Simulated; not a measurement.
**Se_S (+1) in a 54-atom cell of ZnS (F-43m)**

One charge state (+1) of a substitutional impurity in ZnS (F-43m), run in a cell of 54 host atoms with 1 S taken out and 1 Se put in.

Method: plane-wave PAW DFT, r2SCAN; relaxation and single points of a defect supercell at fixed charge in a uniform background.

## 1. Set-up

The cell holds 54 atoms: 27 Zn, 26 S and 1 Se. Its edges and angles: a = 11.435 Å, b = 11.435 Å, c = 11.435 Å, α = 60.0°, β = 60.0°, γ = 60.0°. It derives from ZnS (space group F-43m). Nearest the centre at fractional (0.250, 0.583, 0.583): Se10 at 0.00 Å, Zn35 at 2.33 Å, Zn17 at 2.33 Å, Zn33 at 2.33 Å, Zn29 at 2.33 Å, S16 at 3.81 Å, S12 at 3.81 Å, S52 at 3.81 Å. The cell carries charge +1.

Known beforehand: the electronic dielectric constant, 6.09, and the static one, 9.21, computed on the host (DFPT, PBEsol, on the r2SCAN cell), and a cell off the functional's own equilibrium shifts the ionic part.

The cell's shortest repeat is 11.4 Å.

Spin is on, and the cell's moment is fixed at 1 μB.

## 2. Geometry, r2SCAN

Each atom starts 0.05 Å or so off its site in a random direction: a symmetric start keeps its symmetry, and would miss off-centre moves and Jahn–Teller distortions. Forces are taken at one point at (¼, ¼, ¼). The cell holds 1 electron fewer than the neutral one, with a uniform background that keeps it neutral on the whole. The electron count is odd, so at least one spin is unpaired; this run locks the moment at 1 μB.

The input, qp1_M1.relax/input.yaml:

```yaml
crystal:
  lattice:
    - [0.0, 8.08548368, 8.08548368]
    - [8.08548368, 0.0, 8.08548368]
    - [8.08548368, 8.08548368, 0.0]
  atoms:
    - { symbol: Zn, position: [0.0, 0.0, 0.0] }
    - { symbol: S, position: [0.25, 0.25, 0.25] }
    - { symbol: Zn, position: [0.0, 0.0, 0.33333333] }
    - { symbol: S, position: [0.25, 0.25, 0.58333333] }
    - { symbol: Zn, position: [0.0, 0.0, 0.66666667] }
    - { symbol: S, position: [0.25, 0.25, 0.91666667] }
    - { symbol: Zn, position: [0.0, 0.33333333, 0.0] }
    - { symbol: S, position: [0.25, 0.58333333, 0.25] }
    - { symbol: Zn, position: [0.0, 0.33333333, 0.33333333] }
    - { symbol: Se, position: [0.25, 0.58333333, 0.58333333] }
    - { symbol: Zn, position: [0.0, 0.33333333, 0.66666667] }
    - { symbol: S, position: [0.25, 0.58333333, 0.91666667] }
    - { symbol: Zn, position: [0.0, 0.66666667, 0.0] }
    - { symbol: S, position: [0.25, 0.91666667, 0.25] }
    - { symbol: Zn, position: [0.0, 0.66666667, 0.33333333] }
    - { symbol: S, position: [0.25, 0.91666667, 0.58333333] }
    - { symbol: Zn, position: [0.0, 0.66666667, 0.66666667] }
    - { symbol: S, position: [0.25, 0.91666667, 0.91666667] }
    - { symbol: Zn, position: [0.33333333, 0.0, 0.0] }
    - { symbol: S, position: [0.58333333, 0.25, 0.25] }
    - { symbol: Zn, position: [0.33333333, 0.0, 0.33333333] }
    - { symbol: S, position: [0.58333333, 0.25, 0.58333333] }
    - { symbol: Zn, position: [0.33333333, 0.0, 0.66666667] }
    - { symbol: S, position: [0.58333333, 0.25, 0.91666667] }
    - { symbol: Zn, position: [0.33333333, 0.33333333, 0.0] }
    - { symbol: S, position: [0.58333333, 0.58333333, 0.25] }
    - { symbol: Zn, position: [0.33333333, 0.33333333, 0.33333333] }
    - { symbol: S, position: [0.58333333, 0.58333333, 0.58333333] }
    - { symbol: Zn, position: [0.33333333, 0.33333333, 0.66666667] }
    - { symbol: S, position: [0.58333333, 0.58333333, 0.91666667] }
    - { symbol: Zn, position: [0.33333333, 0.66666667, 0.0] }
    - { symbol: S, position: [0.58333333, 0.91666667, 0.25] }
    - { symbol: Zn, position: [0.33333333, 0.66666667, 0.33333333] }
    - { symbol: S, position: [0.58333333, 0.91666667, 0.58333333] }
    - { symbol: Zn, position: [0.33333333, 0.66666667, 0.66666667] }
    - { symbol: S, position: [0.58333333, 0.91666667, 0.91666667] }
    - { symbol: Zn, position: [0.66666667, 0.0, 0.0] }
    - { symbol: S, position: [0.91666667, 0.25, 0.25] }
    - { symbol: Zn, position: [0.66666667, 0.0, 0.33333333] }
    - { symbol: S, position: [0.91666667, 0.25, 0.58333333] }
    - { symbol: Zn, position: [0.66666667, 0.0, 0.66666667] }
    - { symbol: S, position: [0.91666667, 0.25, 0.91666667] }
    - { symbol: Zn, position: [0.66666667, 0.33333333, 0.0] }
    - { symbol: S, position: [0.91666667, 0.58333333, 0.25] }
    - { symbol: Zn, position: [0.66666667, 0.33333333, 0.33333333] }
    - { symbol: S, position: [0.91666667, 0.58333333, 0.58333333] }
    - { symbol: Zn, position: [0.66666667, 0.33333333, 0.66666667] }
    - { symbol: S, position: [0.91666667, 0.58333333, 0.91666667] }
    - { symbol: Zn, position: [0.66666667, 0.66666667, 0.0] }
    - { symbol: S, position: [0.91666667, 0.91666667, 0.25] }
    - { symbol: Zn, position: [0.66666667, 0.66666667, 0.33333333] }
    - { symbol: S, position: [0.91666667, 0.91666667, 0.58333333] }
    - { symbol: Zn, position: [0.66666667, 0.66666667, 0.66666667] }
    - { symbol: S, position: [0.91666667, 0.91666667, 0.91666667] }
  host:
    repeats: [3, 3, 3]
    atoms:
      - { symbol: Zn, position: [0.0, 0.0, 0.0] }
      - { symbol: S, position: [0.75, 0.75, 0.75] }
total_charge: 1
basis:
  ecutwfc: 500
  xc_grid: 2
hamiltonian:
  xc: r2scan
  pseudopotentials: { kind: paw, paw: { folder: soft_1 } }
kpoints:
  mp_grid: { grid: [1, 1, 1], shift: [0.25, 0.25, 0.25] }
magnetization:
  spin_polarized: true
  initial_magnetization: 1
  spin_locking: { lock_magnetization: hard }
scf:
  occupations: { method: fixed }
  max_iter: 100
output:
  forces: true
  charged_corrections:
    epsilon: 6.09
    static_epsilon: 9.21
    defect_position: [0.25, 0.583333, 0.583333]
relax:
  f_tol: 0.02
  max_steps: 80
  random_displacement: { amplitude: 0.05, seed: 9845 }
checkpoint:
  write: "../qp1_M1.relax.run"
  compress: false
  write_wavefunctions: true
  write_every: 100000
```

On the command line:

```bash
$ dft run input.yaml --threads 4 --pin off --max-ram 15073MiB --backend cpu --events-out ev --progress --plain --runs-dir out
```

Numbers of over 12 decimals in the logs are rounded to 6 here.

Log:

```text
[... repeated set-up lines and file paths are left out, and long positions are rounded to six places ...]
Warning: This run holds its total moment fixed (magnetization.spin_locking.lock_magnetization: hard) and mixes its density by anderson or broyden (scf.mixing.algorithm, typed or taken by auto). [...]
Engine: dft, aarch64-unknown-linux-gnu
Pseudopotentials: kind: paw
Pseudopotential: Zn, paw, valence charge 12, recommended cutoff 500 eV (meta_gga), soft_1/Zn.paw
Pseudopotential: S, paw, valence charge 6, recommended cutoff 500 eV (meta_gga), soft_1/S.paw
Pseudopotential: Se, paw, valence charge 16, recommended cutoff 500 eV (meta_gga), soft_1/Se.paw
Functional definition: r2SCAN
  parameter k0 = 0.174
  parameter k1 = 0.065
  parameter a1 = 4.9479
  exchange = r2scan_x(k0 = k0, k1 = k1, a1 = a1)
  correlation = r2scan_c
Crystal: 54 atoms, lattice volume = 1057.178 Å³
Basis set: ecut = 500 eV, 26813 PW (Γ), exchange–correlation on 180×180×180 points (8 copies of the dense FFT grid, shifted against one another)
Bands: 302, of which v1, the nominal top of the filled ones, is band 248 counted from 1 (247 counted from 0)
Symmetry: 1 space group operations
k-points: 1
Non-local potential: Zn, projectors of the file, l = 0: 2, l = 1: 2, l = 2: 3, l = 3: 1
Non-local potential: S, projectors of the file, l = 0: 2, l = 1: 2, l = 2: 1
Non-local potential: Se, projectors of the file, l = 0: 2, l = 1: 2, l = 2: 3, l = 3: 1
PAW form: soft (Blöchl's): semilocal exchange-correlation on the pseudo side does not see the compensation charge
PAW frozen core: Zn, regenerated for the run's functional (the file was generated under x = pbe(κ = 0.804, μ = 0.219515), c = pbe(β = 0.066725))
PAW frozen core: S, regenerated for the run's functional (the file was generated under x = pbe(κ = 0.804, μ = 0.219515), c = pbe(β = 0.066725))
PAW frozen core: Se, regenerated for the run's functional (the file was generated under x = pbe(κ = 0.804, μ = 0.219515), c = pbe(β = 0.066725))
PAW one-centre angular grid: Zn, 590 points (default); XC on 160 Gauss nodes
PAW one-centre angular grid: S, 302 points (default); XC on 160 Gauss nodes
PAW one-centre angular grid: Se, 590 points (default); XC on 160 Gauss nodes
Initial density: superposition of atomic densities (chi_scale 0.1, normalization cell, long waves kept (reshape's long-wave potential 0.10 eV rms))
Starting moments: Σ|m| = 1 μB on 54 of 54 sites
Initial wavefunctions: pseudopotential atomic-orbital guess
Functional: x = r2scan, c = r2scan; τ floored in thin density (d = 2e-4 eV/Å³)
SCF iter   1: F=—  HF=-118881.214466 eV  |F-HF|=—  |Δ(HF+E_count)|=         —  Δρ=3.21e-2 (↑3.05e-2 ↓3.21e-2)  dr2=2.35e1  dr2_τ=9.97e-2  dr2_m=3.33e-2  M=1.000 μB ∫|m|=1.036 μB  β_m=1.20  ethr=3.10e-3  ⟨swp⟩=5.0  Hψ=2214  notcnv=0  defer=94
preconditioner: auto → Resta (q_TF=auto, 2.404 Å⁻¹)  ε∞=5.3  [insulator: Δε(μ)=0.025 eV  Ē_g=12.075 eV  n_scr=258 (ndim 8)  ℏωp=25.2 eV  f_vac=0.000  ε∞_Penn≈5.3]
spin=Collinear: Resta preconditioning applied to the charge; magnetization (m = ρ↑ − ρ↓) channel mixes plain (no charge-response kernel on spin).
SCF iter   2: F=—  HF=-118877.933231 eV  |F-HF|=—  |Δ(HF+E_count)|=    3.28e0  Δρ=1.74e-2 (↑1.74e-2 ↓1.69e-2)  dr2=8.15e0  dr2_τ=1.40e-2  dr2_m=3.48e-3  M=1.000 μB ∫|m|=1.177 μB  β_m=1.20  ethr=3.10e-3  ⟨swp⟩=2.0  Hψ=1059  notcnv=0  defer=100  κ⁻¹=1.0e0(r=1)
SCF iter   3: F=—  HF=-118877.479543 eV  |F-HF|=—  |Δ(HF+E_count)|=   4.54e-1  Δρ=6.15e-3 (↑5.98e-3 ↓6.15e-3)  dr2=1.36e0  dr2_τ=3.44e-3  dr2_m=4.10e-3  M=1.000 μB ∫|m|=1.225 μB  β_m=1.20  ethr=1.65e-3  ⟨swp⟩=2.0  Hψ=943  notcnv=0  defer=104  κ⁻¹=2.5e-2(r=2)
SCF iter   4: F=—  HF=-118877.441003 eV  |F-HF|=—  |Δ(HF+E_count)|=   3.85e-2  Δρ=2.64e-3 (↑2.58e-3 ↓2.64e-3)  dr2=2.66e-1  dr2_τ=1.00e-3  dr2_m=3.17e-3  M=1.000 μB ∫|m|=1.215 μB  β_m=1.20  ethr=2.75e-4  ⟨swp⟩=2.0  Hψ=1128  notcnv=0  defer=104  κ⁻¹=1.2e-2(r=3)
SCF iter   5: F=—  HF=-118877.543855 eV  |F-HF|=—  |Δ(HF+E_count)|=   1.03e-1  Δρ=1.84e-3 (↑1.84e-3 ↓1.62e-3)  dr2=7.48e-2  dr2_τ=2.66e-4  dr2_m=6.89e-4  M=1.000 μB ∫|m|=1.213 μB  β_m=1.20  ethr=5.37e-5  ⟨swp⟩=2.0  Hψ=956  notcnv=0  defer=105  κ⁻¹=3.4e-3(r=4)
SCF iter   6: F=—  HF=-118877.547235 eV  |F-HF|=—  |Δ(HF+E_count)|=   3.38e-3  Δρ=1.04e-3 (↑9.28e-4 ↓1.04e-3)  dr2=2.43e-2  dr2_τ=7.37e-5  dr2_m=1.70e-4  M=1.000 μB ∫|m|=1.202 μB  β_m=1.20  ethr=1.51e-5  ⟨swp⟩=2.5  Hψ=754  notcnv=0  defer=105  κ⁻¹=6.0e-4(r=5)
SCF iter   7: F=—  HF=-118877.541778 eV  |F-HF|=—  |Δ(HF+E_count)|=   5.46e-3  Δρ=3.62e-4 (↑3.37e-4 ↓3.62e-4)  dr2=3.36e-3  dr2_τ=1.77e-5  dr2_m=1.76e-4  M=1.000 μB ∫|m|=1.206 μB  β_m=1.20  ethr=4.92e-6  ⟨swp⟩=2.5  Hψ=1000  notcnv=0  defer=105  κ⁻¹=1.9e-4(r=6)
SCF iter   8: F=—  HF=-118877.543337 eV  |F-HF|=—  |Δ(HF+E_count)|=   1.56e-3  Δρ=3.49e-4 (↑2.04e-4 ↓3.49e-4)  dr2=2.01e-3  dr2_τ=7.27e-6  dr2_m=1.12e-4  M=1.000 μB ∫|m|=1.208 μB  β_m=1.20  ethr=6.79e-7  ⟨swp⟩=2.0  Hψ=1094  notcnv=0  defer=105  κ⁻¹=2.1e-5(r=7)
SCF iter   9: F=—  HF=-118877.544195 eV  |F-HF|=—  |Δ(HF+E_count)|=   8.58e-4  Δρ=2.97e-4 (↑1.88e-4 ↓2.97e-4)  dr2=1.68e-3  dr2_τ=4.67e-6  dr2_m=5.06e-5  M=1.000 μB ∫|m|=1.206 μB  β_m=1.20  ethr=4.06e-7  ⟨swp⟩=2.0  Hψ=987  notcnv=0  defer=105  κ⁻¹=4.0e-6(r=8)
SCF iter  10: F=—  HF=-118877.544611 eV  |F-HF|=—  |Δ(HF+E_count)|=   4.16e-4  Δρ=1.26e-4 (↑1.26e-4 ↓9.22e-5)  dr2=3.52e-4  dr2_τ=1.40e-6  dr2_m=1.44e-5  M=1.000 μB ∫|m|=1.207 μB  β_m=1.20  ethr=3.40e-7  ⟨swp⟩=2.0  Hψ=995  notcnv=0  defer=105  κ⁻¹=3.3e-6(r=8)
SCF iter  11: F=—  HF=-118877.544714 eV  |F-HF|=—  |Δ(HF+E_count)|=   1.02e-4  Δρ=1.08e-4 (↑3.46e-5 ↓1.08e-4)  dr2=8.12e-5  dr2_τ=6.78e-7  dr2_m=3.46e-5  M=1.000 μB ∫|m|=1.208 μB  β_m=1.20  ethr=7.11e-8  ⟨swp⟩=2.0  Hψ=1002  notcnv=0  defer=105  κ⁻¹=2.3e-5(r=8)
SCF iter  12: F=—  HF=-118877.544815 eV  |F-HF|=—  |Δ(HF+E_count)|=   1.01e-4  Δρ=7.85e-5 (↑3.52e-5 ↓7.85e-5)  dr2=6.59e-5  dr2_τ=2.97e-7  dr2_m=1.22e-5  M=1.000 μB ∫|m|=1.208 μB  β_m=1.20  ethr=1.64e-8  ⟨swp⟩=2.0  Hψ=992  notcnv=0  defer=105  κ⁻¹=2.3e-5(r=8)
SCF iter  13: F=—  HF=-118877.544837 eV  |F-HF|=—  |Δ(HF+E_count)|=   2.27e-5  Δρ=4.75e-5 (↑2.64e-5 ↓4.75e-5)  dr2=3.55e-5  dr2_τ=1.02e-7  dr2_m=3.49e-6  M=1.000 μB ∫|m|=1.207 μB  β_m=1.20  ethr=1.33e-8  ⟨swp⟩=2.0  Hψ=997  notcnv=0  defer=105  κ⁻¹=6.0e-5(r=8)
SCF iter  14: F=—  HF=-118877.544849 eV  |F-HF|=—  |Δ(HF+E_count)|=   1.17e-5  Δρ=1.91e-5 (↑1.62e-5 ↓1.91e-5)  dr2=1.08e-5  dr2_τ=2.26e-8  dr2_m=1.74e-7  M=1.000 μB ∫|m|=1.208 μB  β_m=1.20  ethr=7.18e-9  ⟨swp⟩=2.0  Hψ=992  notcnv=0  defer=105  κ⁻¹=4.8e-5(r=8)
[...]
SCF iter   9: F=—  HF=-118878.165828 eV  |F-HF|=—  |Δ(HF+E_count)|=   3.82e-8  Δρ=4.98e-6 (↑2.36e-6 ↓4.98e-6)  dr2=5.05e-7  dr2_τ=7.44e-10  dr2_m=1.94e-8  M=1.000 μB ∫|m|=1.198 μB  β_m=1.20  ethr=9.50e-11  ⟨swp⟩=1.5  Hψ=509  notcnv=0  defer=99  κ⁻¹=1.5e-6(r=8)
SCF iter  10: F=—  HF=-118878.165828 eV  |F-HF|=—  |Δ(HF+E_count)|=   6.97e-8  Δρ=6.06e-6 (↑2.30e-6 ↓6.06e-6)  dr2=5.96e-7  dr2_τ=1.24e-9  dr2_m=4.26e-8  M=1.000 μB ∫|m|=1.198 μB  β_m=1.20  ethr=9.50e-11  ⟨swp⟩=2.0  Hψ=993  notcnv=0  defer=99  κ⁻¹=7.3e-6(r=8)
SCF iter  11: F=—  HF=-118878.165827 eV  |F-HF|=—  |Δ(HF+E_count)|=   7.92e-8  Δρ=1.57e-6 (↑1.00e-6 ↓1.57e-6)  dr2=2.61e-8  dr2_τ=5.45e-10  dr2_m=1.14e-8  M=1.000 μB ∫|m|=1.198 μB  β_m=1.20  ethr=2.02e-11  ⟨swp⟩=2.5  Hψ=2564  notcnv=0  κ⁻¹=2.2e-6(r=8)
SCF iter  12: F=—  HF=-118878.165828 eV  |F-HF|=—  |Δ(HF+E_count)|=   5.04e-8  Δρ=2.28e-6 (↑4.85e-7 ↓2.28e-6)  dr2=4.15e-8  dr2_τ=2.53e-10  dr2_m=1.30e-8  M=1.000 μB ∫|m|=1.198 μB  β_m=1.20  ethr=5.28e-12  ⟨swp⟩=3.0  Hψ=1602  notcnv=0  κ⁻¹=9.0e-5(r=8)
SCF iter  13: F=—  HF=-118878.165828 eV  |F-HF|=—  |Δ(HF+E_count)|=   4.52e-8  Δρ=1.46e-6 (↑3.85e-7 ↓1.46e-6)  dr2=1.90e-8  dr2_τ=1.13e-10  dr2_m=4.89e-9  M=1.000 μB ∫|m|=1.198 μB  β_m=1.20  ethr=5.28e-12  ⟨swp⟩=4.0  Hψ=2043  notcnv=0  κ⁻¹=1.3e-4(r=8)
SCF iter  14: F=-118878.165828 eV  HF=-118878.165828 eV  |F-HF|=5.24e-10  |Δ(HF+E_count)|=   2.35e-8  Δρ=4.18e-7 (↑2.37e-7 ↓4.18e-7)  dr2=2.62e-9  dr2_τ=1.43e-11  dr2_m=3.26e-10  M=1.000 μB ∫|m|=1.198 μB  ethr=3.85e-12  ⟨swp⟩=4.0  Hψ=2057  notcnv=0
SCF 5 converged in 14 iterations: F = -118878.165828 eV  dr2 = 2.62e-9
relax step   5: F+E_penalty+E_count = -118878.16582758 eV  Δ(F+E_penalty+E_count) = -2.590e-3 eV  max|allowed force component| = 7.036e-3 eV/Å  Δτ_max = 0.0169 Å  (14 SCF iters, accepted)
NSCF: frozen V_eff on 1 k-points
the search or the solves at the SCF's close seem to have found levels that the self-consistency loop had missed (the run counts 1). By its estimate they hold under 1e-12 electrons; where the run keeps them, the occupations were computed again with them
iter 1 solved again at ethr=1.00e-12 eV; its pass at ethr=3.10e-3 eV (dr2=2.67e-9 eV) is discarded
SCF iter   1: F=—  HF=-118878.165828 eV  |F-HF|=—  |Δ(HF+E_count)|=         —  Δρ=4.18e-7 (↑2.37e-7 ↓4.18e-7)  dr2=2.62e-9  dr2_τ=1.43e-11  dr2_m=3.25e-10  M=1.000 μB ∫|m|=1.198 μB  β_m=1.20  ethr=1.00e-12  ⟨swp⟩=2.0  Hψ=2165  notcnv=0
SCF iter   2: F=-118878.165828 eV  HF=-118878.165828 eV  |F-HF|=9.75e-10  |Δ(HF+E_count)|=  8.73e-10  Δρ=5.37e-7 (↑2.05e-7 ↓5.37e-7)  dr2=4.22e-9  dr2_τ=1.04e-11  dr2_m=3.72e-10  M=1.000 μB ∫|m|=1.198 μB  ethr=1.00e-12  ⟨swp⟩=2.0  Hψ=1107  notcnv=0
SCF 6 converged in 2 iterations: F = -118878.165828 eV  dr2 = 4.22e-9
NSCF: frozen V_eff on 1 k-points
the band table was solved once a step of the walk had ended and its energy, with any forces and stress, was formed, with the checks that follow a solve (1816 applications of the Hamiltonian). They found nothing against the state; [...]
SCF converged after 2 iterations
Stability not checked: this state was not tested for a lower state beside it, because the mixer in use, unlike msr1, does not test its closes by its own steps (another_mixer; see scf.mixing.algorithm and scf.lower_state_search)
Magnetization: 1.0000 μB (248.0000 up, 247.0000 down)
Absolute magnetization: 1.2027 μB (∫|ρ↑−ρ↓|, with the PAW one-centre terms)
Spin contamination: 0.0008 ħ² per cell (⟨S²⟩ above its minimum at these occupations)
Per-site moments (μB) at R_I (Å): [(0.0035421, 0.958518), (0.021498, 0.958296), (0.00428482, 0.957062), [... 51 left out ...]
Free energy (F): -118878.165828 eV
Harris-Foulkes:  -118878.165828 eV  (|F-HF|=9.75e-10)
Internal energy: -118878.165828 eV  (E = F + TS)
E sigma→0 (E₀):  -118878.165828 eV
Fermi energy:    5.661514 (↑ 5.645217, ↓ 5.661514) eV
--- Per-component energies (eV) ---
  E_band       = -424.437001
  E_kinetic    = 6802.618332
  E_local      = -64213.990842  (includes V_loc(G=0)·N_el)
  E_nonlocal   = 22844.845947
  E_hartree    = 24992.907384
  E_xc         = -4146.097617
  E_vxc        = -3790.336868  (∫ρ·V_xc dr)
  E_paw        = -69921.601732  (= ΣΔE_a)
  E_vpaw       = -12237.320030  (= ΣTr[D̂ρ^β])
  E_aug_tail   = 0.001862  (compensation charges beyond the density's cutoff)
  E_vtau       = 183.929890  (kinetic-family band-sum trace: ∫τ·v_τ [+ j·A + Jᵃ·Aᵃ] dr)
  E_ewald      = -35227.299812
  E_core_change = -9.549350  (= ΣΔE_core)
  E_smearing   = -0.000000  (= −TS)
  E_closure    = 0.000000  (closes the sum)
  E_deformation_potential = 12.001078  (in the stress; not in F)
  Σ components = -118878.165828   (vs F -118878.165828, Δ=0.00e0)
--- Forces (eV/Å), atoms counted from 1 ---
  atom   1  Zn     0.00083209     0.00105839     0.00060815
  atom   2  S      0.00081870    -0.00007431    -0.00240504
  [... 3 atoms left out ...]
  atom   6  S     -0.00356338     0.00153484    -0.00596680
  [... 3 atoms left out ...]
  atom  10  Se     0.00377313     0.00194099     0.00640861
  [... 1 atom left out ...]
  atom  12  S     -0.00226258    -0.00268970    -0.00091572
  [... 3 atoms left out ...]
  atom  16  S      0.00094407     0.00000684     0.00122033
  atom  17  Zn    -0.00150923    -0.00442939    -0.00497196
  [... 11 atoms left out ...]
  atom  29  Zn     0.00077435     0.00036420    -0.00215129
  [... 3 atoms left out ...]
  atom  33  Zn    -0.00045281    -0.00628324     0.00416676
  [... 1 atom left out ...]
  atom  35  Zn     0.00165286    -0.00144542     0.00071422
  [... 12 atoms left out ...]
  atom  48  S     -0.00251113    -0.00206804     0.00118725
  [... 3 atoms left out ...]
  atom  52  S     -0.00088406    -0.00178175     0.00121980
  [... 2 atoms left out ...]
  max |Σ_I F_I| component: 5.83e-4 eV/Å
--- Charged-cell corrections in eV (Makov–Payne, q = +1.000 e, ε = 9.210) ---
  F (periodic)     = -118878.165828  (uncorrected; the corrections below are reported, never added to it)
  E_corr1          = +0.221642  (monopole, q²α_M/2εL)
  F Makov-Payne    = -118877.944185  (F + E_corr1; no measured alignment; for a localised charge, not one spread in a band: unchecked)
  no potential alignment in this run, which stands beside a crystal: run the host's input off dft write-host-input, and read the two finished runs by dft place-levels (neither reads a slab, a wire or a sheet, whose cell leaves a vacuum)
--- Band table (eV) ---
  k-point 0 ↑: bands = ["-41.5666", "-41.5587", "-41.5493", "-41.5301", [... 294 left out ...] "12.7916", "12.9926", "12.9976", "13.0095"]
  k-point 0 ↓: bands = ["-41.5492", "-41.5439", "-41.5350", "-41.5258", [... 294 left out ...] "12.8059", "12.9996", "13.0080", "13.0191"]
--- Relaxed structure (5 steps of the walk, 5 accepted, 0 SCFs on fresh bases) ---
  F+E_penalty+E_count = -118878.16582758 eV   max|allowed force component| = 7.036e-3 eV/Å
  atoms:
    - { symbol: Zn, position: [0.000101, 3.656044274233581e-5, -0.000676] }
    - { symbol: S, position: [0.250308, 0.250603, 0.249445] }
    [... 3 atoms left out ...]
    - { symbol: S, position: [0.250033, 0.249725, 0.917745] }
    [... 3 atoms left out ...]
    - { symbol: Se, position: [0.250297, 0.583941, 0.582801] }
    [... 1 atom left out ...]
    - { symbol: S, position: [0.250027, 0.583807, 0.917779] }
    [... 3 atoms left out ...]
    - { symbol: S, position: [0.250214, 0.918768, 0.582497] }
    - { symbol: Zn, position: [-0.009119, 0.668887, 0.669731] }
    [... 11 atoms left out ...]
    - { symbol: Zn, position: [0.336733, 0.323036, 0.669243] }
    [... 3 atoms left out ...]
    - { symbol: Zn, position: [0.337063, 0.668638, 0.323611] }
    [... 1 atom left out ...]
    - { symbol: Zn, position: [0.336750, 0.669241, 0.669151] }
    [... 12 atoms left out ...]
    - { symbol: S, position: [0.915559, 0.583923, 0.918132] }
    [... 3 atoms left out ...]
    - { symbol: S, position: [0.916141, 0.918767, 0.582631] }
    [... 2 atoms left out ...]
```

Elapsed: 9.1 min, on 4 threads of Arm Neoverse V1, shared host; peak memory 5 GiB; 36 min of CPU time.

Relaxation path:

```csv
step,energy less that of the first step (eV),largest force component (eV/Å)
1,0.0000,0.6820
2,-0.4777,0.3323
3,-0.6176,0.0578
4,-0.6184,0.0774
5,-0.6210,0.0070
```

The atoms that moved most (Å, from the sites as typed, ahead of the random displacement, the mean shift of all atoms taken out):

```csv
atom,dx,dy,dz,length
Zn29,-0.060,0.051,-0.060,0.099
Zn17,0.045,-0.047,-0.060,0.088
Zn33,-0.060,-0.046,0.042,0.087
Zn35,0.043,0.050,0.044,0.080
S48,0.019,0.005,-0.008,0.022
S26,-0.010,0.005,0.018,0.021
S28,-0.001,0.012,0.017,0.021
S16,0.013,-0.003,0.014,0.019
```

The largest force component ends at 0.0070 eV/Å, within the tolerance of 0.02 eV/Å. The energy fell by 0.62 eV, counted from the randomly displaced start.

Neighbours of Se10 at the end:

```csv
atom,distance (Å)
Zn35,2.410
Zn33,2.420
Zn17,2.422
Zn29,2.436
S14,3.825
S52,3.825
S22,3.826
S6,3.826
S16,3.826
S4,3.827
S46,3.827
S12,3.828
S8,3.829
S28,3.830
S48,3.831
S26,3.832
```

(Continued in part 2 of 2.)

[Logs are printed without paths, hosts, clocks, repeated set-up lines and the standing remarks that a program may print on its own settings, such as how far it seeks lower states.]

[Hosts, paths, dates, database ids (printed as entryN), source tags and the programs' standing remarks are cut or masked in the printed files.]

[A defect's name tells the site on which it was built; relaxed atoms can leave that site.]

[For some hosts the program warned that the k-mesh of the response run may be too coarse for force constants and the static dielectric constant; such warnings are not shown here.]
